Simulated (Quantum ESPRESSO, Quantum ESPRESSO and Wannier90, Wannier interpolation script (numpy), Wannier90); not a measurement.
# Spin Hall response of ZrC

How well does ZrC turn a charge current into a spin current?

Method: PBE, plane waves, spinors with spin–orbit coupling; Wannier interpolation, in Quantum ESPRESSO and Wannier90.

The database entry behind the starting cell differs from later determinations by our own check (an axis about 0.7 % long against later determinations), so it need not match the best structure at ambient conditions.

## (1) The structure

Symmetry: Fm-3m, No. 225, cubic system. Conventional cell: a = 4.730 Å, b = 4.730 Å, c = 4.730 Å, α = 90.00°, β = 90.00°, γ = 90.00°. Zr has 6 C at 2.37 Å nearest. Nearest to C lie 6 Zr at 2.37 Å. Farther neighbours are not listed.

The cell is taken from the Crystallography Open Database. 

## (2) SCF on spinors

Without spin–orbit coupling the spin Hall conductivity of a non-magnetic crystal vanishes, so the run uses two-component states. It also sets the energy scale for the windows of the Wannier step.

scf.in

```
&control
  calculation = 'scf', prefix = 'w', outdir = './tmp', pseudo_dir = './pseudo'
/
&system
  ibrav = 0, nat = 2, ntyp = 2
  ecutwfc = 70
  occupations = 'smearing', smearing = 'fd', degauss = 0.003675
  nbnd = 37
  noncolin = .true., lspinorb = .true.
/
&electrons
  conv_thr = 1e-09, mixing_beta = 0.4, mixing_mode = 'plain', electron_maxstep = 100
/
CELL_PARAMETERS angstrom
 0.00000000 2.36500000 2.36500000
 2.36500000 0.00000000 2.36500000
 2.36500000 2.36500000 0.00000000
ATOMIC_SPECIES
 Zr 1.0 Zr.upf
 C 1.0 C.upf
ATOMIC_POSITIONS crystal
 Zr 0.50000000 0.50000000 0.50000000
 C 0.00000000 0.00000000 0.00000000
K_POINTS automatic
 8 8 8 0 0 0
```

Launch:

```bash
OMP_NUM_THREADS=1 mpirun -n 4 pw.x -nk 4 -in scf.in > scf.out
```

Log:

```text
[excerpt: banner, timings and solver notes left out]
Program PWSCF v.7.5 starts
     bravais-lattice index     =            0
     lattice parameter (alat)  =       6.3204  a.u.
     unit-cell volume          =     178.5336 (a.u.)^3
     number of atoms/cell      =            2
     number of atomic types    =            2
     number of electrons       =        16.00
     number of Kohn-Sham states=           37
     kinetic-energy cutoff     =      70.0000  Ry
     charge density cutoff     =     280.0000  Ry
     scf convergence threshold =      1.0E-09
     mixing beta               =       0.4000
     number of iterations used =            8  plain     mixing
     Exchange-correlation= PBE
                           (   1   4   3   4   0   0   0)
     Non magnetic calculation with spin-orbit
     celldm(1)=   6.320406  celldm(2)=   0.000000  celldm(3)=   0.000000
     celldm(4)=   0.000000  celldm(5)=   0.000000  celldm(6)=   0.000000
     crystal axes: (cart. coord. in units of alat)
               a(1) = (   0.000000   0.707107   0.707107 )
               a(2) = (   0.707107   0.000000   0.707107 )
               a(3) = (   0.707107   0.707107   0.000000 )
     reciprocal axes: (cart. coord. in units 2 pi/alat)
               b(1) = ( -0.707107  0.707107  0.707107 )
               b(2) = (  0.707107 -0.707107  0.707107 )
               b(3) = (  0.707107  0.707107 -0.707107 )
     PseudoPot. # 1 for Zr read from file:
     ./pseudo/Zr.upf
     Pseudo is Norm-conserving + core correction, Zval = 12.0
     Generated using ONCVPSP code by D. R. Hamann
     PseudoPot. # 2 for C  read from file:
     ./pseudo/C.upf
     Pseudo is Norm-conserving + core correction, Zval =  4.0
     Generated using ONCVPSP code by D. R. Hamann
     atomic species   valence    mass     pseudopotential
     Zr               12.00     1.00000     Zr( 1.00)
     C                 4.00     1.00000     C ( 1.00)
     48 Sym. Ops., with inversion, found
   Cartesian axes
     site n.     atom                  positions (alat units)
         1        Zr     tau(   1) = (   0.7071068   0.7071068   0.7071068  )
         2        C      tau(   2) = (   0.0000000   0.0000000   0.0000000  )
     number of k points=    29  Fermi-Dirac smearing, width (Ry)=  0.0037
                       cart. coord. in units 2pi/alat
        k(    1) = (   0.0000000   0.0000000   0.0000000), wk =   0.0019531
        k(    2) = (   0.0883883   0.0883883  -0.0883883), wk =   0.0156250
[... cut ...]
     5.2889   5.2889  11.5634  11.5634  12.3308  12.3308  12.7485  12.7485
    16.8036  16.8036  18.9052  18.9052  20.0929  20.0929  21.4958  21.4958
    22.3223  22.3223  26.4326  26.4326  27.5391  27.5391  28.7093  28.7093
    31.0346  31.0346  34.3279  34.3279  34.4881
          k = 0.0000-0.3536 0.5303 (  1768 PWs)   bands (ev):
   -33.3804 -33.3804 -12.8029 -12.8029 -11.1878 -11.1878 -10.9467 -10.9467
     5.5056   5.5056  11.0613  11.0613  12.3164  12.3164  12.4712  12.4712
    17.9034  17.9034  18.1505  18.1505  19.9271  19.9271  21.2372  21.2372
    23.1523  23.1523  26.4273  26.4273  27.6152  27.6152  28.1921  28.1921
    31.3661  31.3661  33.4366  33.4366  35.2617
          k =-0.7071 0.1768-0.0000 (  1762 PWs)   bands (ev):
   -33.3715 -33.3715 -12.8250 -12.8250 -11.2001 -11.2001 -10.9814 -10.9814
     4.9008   4.9008  12.4228  12.4228  12.5848  12.5848  13.2163  13.2163
    15.8402  15.8402  19.6345  19.6345  20.1799  20.1799  20.3239  20.3239
    22.2705  22.2705  25.9727  25.9727  26.7595  26.7595  30.1382  30.1382
    32.0364  32.0364  33.9102  33.9136  34.0511
          k =-0.7071 0.3536 0.0000 (  1768 PWs)   bands (ev):
   -33.3714 -33.3714 -12.8195 -12.8195 -11.1704 -11.1704 -11.0307 -11.0307
     5.2577   5.2577  12.0709  12.0709  12.2587  12.2587  12.4014  12.4014
    17.8943  17.8943  17.9109  17.9109  20.1974  20.1974  21.5534  21.5534
    21.5557  21.5557  27.9360  27.9360  27.9885  27.9885  28.0567  28.0567
    30.9947  30.9947  33.9521  33.9617  33.9641
     the Fermi energy is    14.6251 ev
!    total energy              =    -113.41384380 Ry
     estimated scf accuracy    <          3.6E-12 Ry
     smearing contrib. (-TS)   =      -0.00021197 Ry
     internal energy E=F+TS    =    -113.41363183 Ry
     The total energy is F=E-TS. E is the sum of the following terms:
     one-electron contribution =      -8.06139945 Ry
     hartree contribution      =      12.74590409 Ry
     xc contribution           =     -24.32387482 Ry
     ewald contribution        =     -93.77426165 Ry
     convergence has been achieved in  11 iterations
     XML data file, charge density, pseudopotentials, collected wavefunctions
     Called by init_run:
     Called by electrons:
     Called by c_bands:
     Called by *egterg:
     Called by h_psi:
                                        0.00s GPU  (     359 calls)
     General routines
     Parallel routines
=------------------------------------------------------------------------------=
   JOB DONE.
=------------------------------------------------------------------------------=
=------------------------------------------------------------------------------=
   JOB DONE.
=------------------------------------------------------------------------------=
```

Run time: 17 s. Hardware: 4 MPI ranks of Arm Neoverse V2, shared host.

Numbers from this step:

```
Fermi energy : 14.63 eV
```

The run, held to time reversal, converged; its Fermi energy lies at 14.63 eV on this program's zero.

## (3) States along a path

A path that lies mostly off the mesh serves as the test of the interpolation.

bands.in

```
&control
  calculation = 'bands', prefix = 'w', outdir = './tmp', pseudo_dir = './pseudo', verbosity = 'low'
/
&system
  ibrav = 0, nat = 2, ntyp = 2
  ecutwfc = 70
  occupations = 'smearing', smearing = 'fd', degauss = 0.003675
  nbnd = 37
  noncolin = .true., lspinorb = .true.
/
&electrons
  conv_thr = 1e-09, mixing_beta = 0.4, mixing_mode = 'plain', electron_maxstep = 100, diago_full_acc = .true.
/
CELL_PARAMETERS angstrom
 0.00000000 2.36500000 2.36500000
 2.36500000 0.00000000 2.36500000
 2.36500000 2.36500000 0.00000000
ATOMIC_SPECIES
 Zr 1.0 Zr.upf
 C 1.0 C.upf
ATOMIC_POSITIONS crystal
 Zr 0.50000000 0.50000000 0.50000000
 C 0.00000000 0.00000000 0.00000000
K_POINTS crystal_b
6
 0.00000000 0.00000000 0.00000000 10
 0.50000000 0.00000000 0.50000000 10
 0.62500000 0.25000000 0.62500000 10
 0.37500000 0.37500000 0.75000000 10
 0.00000000 0.00000000 0.00000000 10
 0.50000000 0.50000000 0.50000000 10
```

Launch:

```bash
OMP_NUM_THREADS=1 mpirun -n 4 pw.x -nk 4 -in bands.in > bands.out
```

Log:

```text
[excerpt: banner, timings and solver notes left out]
[banner, memory and clock lines left out]
     bravais-lattice index     =            0
     lattice parameter (alat)  =       6.3204  a.u.
     unit-cell volume          =     178.5336 (a.u.)^3
     number of atoms/cell      =            2
     number of atomic types    =            2
     number of electrons       =        16.00
     number of Kohn-Sham states=           37
     kinetic-energy cutoff     =      70.0000  Ry
     charge density cutoff     =     280.0000  Ry
     Exchange-correlation= PBE
[...]
29.3357  29.3357  36.1023  36.1023  36.9904
          k = 0.3536 0.3536 0.3536 (  1772 PWs)   bands (ev):
   -33.4022 -33.4022 -12.7965 -12.7965 -11.1875 -11.1875 -10.7397 -10.7397
     6.4067   6.4067   9.4409   9.4409  11.7816  11.7816  11.8020  11.8020
    19.0558  19.0558  19.0657  19.0657  19.8810  19.8810  21.1440  21.1440
    24.5716  24.5716  24.5814  24.5814  27.4702  27.4702  27.6449  27.6449
    29.4871  29.4871  36.7995  36.7995  37.0556
     XML data file, pseudopotentials, collected wavefunctions
                                        0.00s GPU  (     451 calls)
                                        0.00s GPU  (     451 calls)
```

Wall time 19 s (4 MPI ranks); 76 s of CPU time.

## (4) Non-self-consistent run

This interface needs every point of a uniform mesh, without symmetry, and many empty states for the outer window.

nscf.in

```
&control
  calculation = 'nscf', prefix = 'w', outdir = './tmp', pseudo_dir = './pseudo', verbosity = 'low'
/
&system
  ibrav = 0, nat = 2, ntyp = 2
  ecutwfc = 70
  occupations = 'smearing', smearing = 'fd', degauss = 0.003675
  nbnd = 62
  noncolin = .true., lspinorb = .true.
  nosym = .true., noinv = .true.
/
&electrons
  conv_thr = 1e-09, mixing_beta = 0.4, mixing_mode = 'plain', electron_maxstep = 100, diago_full_acc = .true.
/
CELL_PARAMETERS angstrom
 0.00000000 2.36500000 2.36500000
 2.36500000 0.00000000 2.36500000
 2.36500000 2.36500000 0.00000000
ATOMIC_SPECIES
 Zr 1.0 Zr.upf
 C 1.0 C.upf
ATOMIC_POSITIONS crystal
 Zr 0.50000000 0.50000000 0.50000000
 C 0.00000000 0.00000000 0.00000000
K_POINTS crystal
125
 0.0000000000 0.0000000000 0.0000000000 0.00800000
 0.0000000000 0.0000000000 0.2000000000 0.00800000
 0.0000000000 0.0000000000 0.4000000000 0.00800000
 ... (the rest of the uniform mesh)
```

Launch:

```bash
OMP_NUM_THREADS=1 mpirun -n 4 pw.x -nk 4 -in nscf.in > nscf.out
```

Log:

```text
[excerpt: banner, timings and solver notes left out]
[banner, memory and clock lines left out]
     bravais-lattice index     =            0
     lattice parameter (alat)  =       6.3204  a.u.
     unit-cell volume          =     178.5336 (a.u.)^3
     number of atoms/cell      =            2
     number of atomic types    =            2
     number of electrons       =        16.00
     number of Kohn-Sham states=           62
     kinetic-energy cutoff     =      70.0000  Ry
     charge density cutoff     =     280.0000  Ry
[...]
Dense  grid:    14163 G-vectors     FFT dimensions: (  36,  36,  36)
     The potential is recalculated from file :
     ./tmp/w.save/charge-density
     Starting wfcs are   28 randomized atomic wfcs +   34 random wfcs
     Band Structure Calculation
     End of band structure calculation
     Number of k-points >= 100: set verbosity='high' to print the bands.
     the Fermi energy is    14.5568 ev
     (compare with:    14.6251 eV, computed in scf)
     XML data file, pseudopotentials, collected wavefunctions
                                        0.00s GPU  (    1150 calls)
                                        0.00s GPU  (    1150 calls)
```

The job ended after 85 s (4 MPI ranks; 5.6 min of CPU time).

## (5) Overlaps, projections and spin matrices

Overlaps between neighbouring points give spreads and the position operator; the spin matrices serve the spin current.

pw2wan.in

```
&inputpp
  outdir = './tmp', prefix = 'w', seedname = 'w'
  write_mmn = .true., write_amn = .true., write_spn = .true., spn_formatted = .true.
/
```

Launch:

```bash
OMP_NUM_THREADS=1 mpirun -n 4 pw2wannier90.x -in pw2wan.in > pw2wannier90.out
```

Log:

```text
[excerpt: banner, timings and solver notes left out]
[banner, memory and clock lines left out]
     Reading nscf_save data
     ./tmp/w.save/
     IMPORTANT: XC functional enforced from input :
     Exchange-correlation= PBE
                           (   1   4   3   4   0   0   0)
     Any further DFT definition will be discarded
     Please, verify this is what you really want
     Reading collected, re-writing distributed wavefunctions
      Spin CASE ( non-collinear )
  Wannier mode is: standalone
  -----------------
  *** Reading nnkp
  -----------------
[...]
0.707107    0.707107    0.707107  1  1  1    1.000000
[... cut ...]
  *** Compute  A projections
  Number of local k points =      125
  AMN calculated
  ---------------
  *** Compute  M
  ---------------
  Number of local k points =      125
  MMN calculated
  ------------------
  *** Compute  Spin
  ------------------
  Number of local k points =      125
  SPIN calculated
  *** Orbital terms are not computed
  *** SHC terms are not computed
  ----------------
  *** Write bands
  ----------------
  *** Plot info is not printed
  *** Parity info is not printed
  ------------
  *** Stop pp
  ------------
     Internal routines:
     Internal routines:
```

It took 24 s on 4 MPI ranks.

## (6) Wannier90

The subspace is chosen for smoothness across the zone with the frozen states kept; with no localisation steps the functions are the projections of the trial orbitals on that subspace.

w.win

```
num_wann = 26
num_bands = 54
exclude_bands = 1-8
dis_win_max = 52.64
dis_froz_max = 17.63
dis_num_iter = 100
dis_conv_tol = 1e-7
dis_mix_ratio = 0.8
num_iter = 0
conv_tol = 1e-6
conv_window = 4
num_print_cycles = 50
guiding_centres = true
spinors = true
spn_formatted = true
write_u_matrices = true
begin projections
f=0.500000,0.500000,0.500000:s;p;d
f=0.000000,0.000000,0.000000:s;p
end projections
begin unit_cell_cart
ang
 0.00000000 2.36500000 2.36500000
 2.36500000 0.00000000 2.36500000
 2.36500000 2.36500000 0.00000000
end unit_cell_cart
begin atoms_frac
Zr 0.50000000 0.50000000 0.50000000
C 0.00000000 0.00000000 0.00000000
end atoms_frac
mp_grid = 5 5 5
begin kpoints
 0.0000000000 0.0000000000 0.0000000000
 0.0000000000 0.0000000000 0.2000000000
 0.0000000000 0.0000000000 0.4000000000
 ... (the rest of the uniform mesh)
end kpoints
```

Launch:

```bash
OMP_NUM_THREADS=1 mpirun -n 4 wannier90.x w > wannier90.out
```

Log:

```text
[excerpt: banners, tables of k-points and intermediate centres left out]
                                    SYSTEM
                                    ------
                              Lattice Vectors (Ang)
                    a_1     0.000000   2.365000   2.365000
                    a_2     2.365000   0.000000   2.365000
                    a_3     2.365000   2.365000   0.000000
                   Unit Cell Volume:      26.45595  (Ang^3)
                        Reciprocal-Space Vectors (Ang^-1)
                    b_1    -1.328369   1.328369   1.328369
                    b_2     1.328369  -1.328369   1.328369
                    b_3     1.328369   1.328369  -1.328369
 *----------------------------------------------------------------------------*
 |   Site       Fractional Coordinate          Cartesian Coordinate (Ang)     |
 +----------------------------------------------------------------------------+
 | zr   1   0.50000   0.50000   0.50000   |    2.36500   2.36500   2.36500    |
 | c    1   0.00000   0.00000   0.00000   |    0.00000   0.00000   0.00000    |
 *----------------------------------------------------------------------------*
                                ------------
                                K-POINT GRID
[... cut ...]
  WF centre and spread    8  (  2.365000,  2.365000,  2.365000 )     2.56738438
  WF centre and spread    9  (  2.365000,  2.365000,  2.365000 )     1.01216496
  WF centre and spread   10  (  2.365000,  2.365000,  2.365000 )     1.01216496
  WF centre and spread   11  (  2.365000,  2.365000,  2.365000 )     1.39855007
  WF centre and spread   12  (  2.365000,  2.365000,  2.365000 )     1.39855007
  WF centre and spread   13  (  2.365000,  2.365000,  2.365000 )     1.39855007
  WF centre and spread   14  (  2.365000,  2.365000,  2.365000 )     1.39855007
  WF centre and spread   15  (  2.365000,  2.365000,  2.365000 )     1.01216497
  WF centre and spread   16  (  2.365000,  2.365000,  2.365000 )     1.01216497
  WF centre and spread   17  (  2.365000,  2.365000,  2.365000 )     1.39855018
  WF centre and spread   18  (  2.365000,  2.365000,  2.365000 )     1.39855018
  WF centre and spread   19  ( -0.000000,  0.000000, -0.000000 )     0.77102675
  WF centre and spread   20  ( -0.000000, -0.000000, -0.000000 )     0.77102675
  WF centre and spread   21  (  0.000000, -0.000000, -0.000000 )     0.74013441
  WF centre and spread   22  ( -0.000000,  0.000000, -0.000000 )     0.74013441
  WF centre and spread   23  ( -0.000000,  0.000000,  0.000000 )     0.74013442
  WF centre and spread   24  ( -0.000000, -0.000000, -0.000000 )     0.74013442
  WF centre and spread   25  ( -0.000000,  0.000000, -0.000000 )     0.74013442
  WF centre and spread   26  ( -0.000000, -0.000000,  0.000000 )     0.74013442
  Sum of centres and spreads ( 42.570000, 42.570000, 42.570000 )    38.64195569
         Spreads (Ang^2)       Omega I      =    22.079411082
        ================       Omega D      =     0.000110817
                               Omega OD     =    16.562433786
    Final Spread (Ang^2)       Omega Total  =    38.641955685
 Writing checkpoint file w.chk... done
 *---------------------------------------------------------------------------*
 |                               PLOTTING                                    |
 *---------------------------------------------------------------------------*
 *===========================================================================*
 *===========================================================================*
 All done: wannier90 exiting
```

Wannier90's subspace iteration was stopped at its cap, which is common practice; the check of the interpolation is the first test of the model.

This step gave:

```
gauge-invariant spread : 22.08 Å²
diagonal spread        : 1.11e-4 Å²
off-diagonal spread    : 16.56 Å²
total spread           : 38.64 Å²
```

[end of part 1 of 2]

[Logs and program files are shortened in this print: banners, set-up blocks, solver, clock and traceback lines can be left out without a mark of their own.]

[Logs are printed without paths, hosts, clocks, repeated set-up lines and the standing remarks that a program may print on its own settings, such as how far it seeks lower states.]

[Hosts, paths, dates, database ids (printed as entryN), source tags and the programs' standing remarks are cut or masked in the printed files.]

[Where a cell is said to come from a database of computed structures, the database is the Materials Project.]

[Lattice constants of own cells that a recipe calls measured were typed without a cited source.]
